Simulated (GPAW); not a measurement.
Consider I (C2/m).

```xyz
1
Lattice="2.5383 -3.7066 0.0000 2.5383 3.7066 0.0000 -1.6209 0.0000 2.3811" Properties=species:S:1:pos:R:3 pbc="T T T"
I     1.7279    0.0000    1.1905
```

Absorber: atom 1, with 2 I at 2.88 Å (linear, site symmetry 2/m). Method: GPAW, LDA, excited-electron core hole (neutral cell), 7-atom cell with 7.1 Å between holes, 3×3×3 k points, dipole transitions, Gaussian full width 10.6 eV.

This is not the structure that I takes at ambient pressure and room temperature (space group No. 64); it is a model or a phase of other conditions.

Question: Where do the maxima of the I K edge fall?

Main maxima up to 29 eV above the zero (height): 24.4 eV (1.36). A K edge sees empty p states on the absorber. 

The I K spectrum (energy from the lowest empty level; intensity scaled to a mean of 1 over the first 20 eV; polarised curves are means over the symmetry-equivalent atoms):

```
E (eV)  isotropic  ε ∥ x  ε ∥ y  ε ∥ z
  -2.0       0.30   0.30   0.08   0.51
  -1.5       0.33   0.33   0.10   0.57
  -1.0       0.37   0.37   0.12   0.62
  -0.5       0.41   0.41   0.15   0.67
   0.0       0.45   0.44   0.18   0.72
   0.5       0.49   0.48   0.21   0.77
   1.0       0.53   0.52   0.25   0.81
   1.5       0.57   0.56   0.30   0.84
   2.0       0.60   0.60   0.34   0.87
   2.5       0.64   0.63   0.39   0.90
   3.0       0.68   0.67   0.45   0.92
   3.5       0.71   0.70   0.50   0.93
   4.0       0.74   0.74   0.56   0.94
   4.5       0.78   0.77   0.62   0.94
   5.0       0.80   0.80   0.67   0.94
   5.5       0.83   0.83   0.73   0.94
   6.0       0.86   0.86   0.78   0.94
   6.5       0.89   0.89   0.83   0.94
   7.0       0.91   0.91   0.88   0.94
   7.5       0.93   0.94   0.93   0.94
   8.0       0.96   0.96   0.97   0.94
   8.5       0.98   0.99   1.00   0.95
   9.0       1.00   1.01   1.04   0.96
   9.5       1.02   1.03   1.07   0.97
  10.0       1.04   1.05   1.09   0.98
  10.5       1.06   1.08   1.11   1.00
  11.0       1.08   1.10   1.13   1.02
  11.5       1.10   1.12   1.15   1.05
  12.0       1.12   1.13   1.16   1.07
  12.5       1.14   1.15   1.18   1.09
  13.0       1.16   1.17   1.19   1.12
  13.5       1.18   1.19   1.20   1.14
  14.0       1.20   1.20   1.22   1.17
  14.5       1.21   1.22   1.23   1.19
  15.0       1.23   1.23   1.24   1.21
  15.5       1.24   1.24   1.26   1.23
  16.0       1.26   1.25   1.27   1.25
  16.5       1.27   1.26   1.28   1.26
  17.0       1.28   1.27   1.30   1.27
  17.5       1.29   1.28   1.31   1.29
  18.0       1.30   1.29   1.32   1.30
  18.5       1.31   1.30   1.33   1.30
  19.0       1.32   1.31   1.34   1.31
  19.5       1.33   1.31   1.35   1.32
  20.0       1.33   1.32   1.36   1.33
  20.5       1.34   1.33   1.37   1.33
  21.0       1.35   1.33   1.37   1.34
  21.5       1.35   1.34   1.37   1.34
  22.0       1.35   1.34   1.37   1.35
  22.5       1.36   1.35   1.37   1.36
  23.0       1.36   1.35   1.37   1.36
  23.5       1.36   1.35   1.36   1.37
  24.0       1.36   1.36   1.35   1.38
  24.5       1.36   1.36   1.35   1.38
  25.0       1.36   1.36   1.34   1.39
  25.5       1.36   1.37   1.33   1.39
  26.0       1.36   1.37   1.32   1.39
  26.5       1.36   1.37   1.31   1.40
  27.0       1.35   1.36   1.30   1.40
  27.5       1.35   1.36   1.29   1.39
  28.0       1.34   1.36   1.28   1.39
  28.5       1.34   1.35   1.27   1.39
  29.0       1.33   1.35   1.27   1.38
  29.5       1.32   1.34   1.26   1.37
  30.0       1.31   1.33   1.25   1.36
  30.5       1.30   1.32   1.25   1.35
  31.0       1.30   1.31   1.24   1.33
  31.5       1.28   1.30   1.24   1.32
  32.0       1.27   1.29   1.23   1.30
```

The script folds with a Gaussian, whereas the core hole's own line is a Lorentzian, so the onset is too steep and the first peak too high. The primitive cell holds an odd number of electrons, so a spin-paired run has to come out metallic; that is right for a metal, but some such compounds are magnetic or distorted insulators. Lifetime broadening is put in by hand, and intensities beyond about 20 eV depend on it and on the partial waves. The structure is a computed Materials Project entry and may be a hypothetical form.

Wall times of the underlying runs (GPAW, LDA, I, cutoff 430 eV), all on 4 MPI ranks of Arm Neoverse V2, shared host:

| run | atoms | k-mesh | spectrum's k-mesh | empty bands | core hole | wall time |
| --- | --- | --- | --- | --- | --- | --- |
| SCF | 1 | 7×7×10 | – | – | – | 4.6 s |
| core-level spectrum | 7 | 3×3×3 | 3×3×3 | 189 | XCH | 2.9 min |

[Banner, clock and machine lines of the logs are left out without a mark of their own.]

[Logs are printed without paths, hosts, clocks, repeated set-up lines and the standing remarks that a program may print on its own settings, such as how far it seeks lower states.]

[Hosts, paths, dates, database ids (printed as entryN), source tags and the programs' standing remarks are cut or masked in the printed files.]

[Lists of maxima count a maximum above −3 eV only where it reaches 4 % of the highest in the window and stands out from its surroundings by 2 % of it (1.5 % where it reaches 55 %); shoulders and weaker maxima are passed over, and of the rest the first, up to two pre-edge ones and the few strongest are named.]
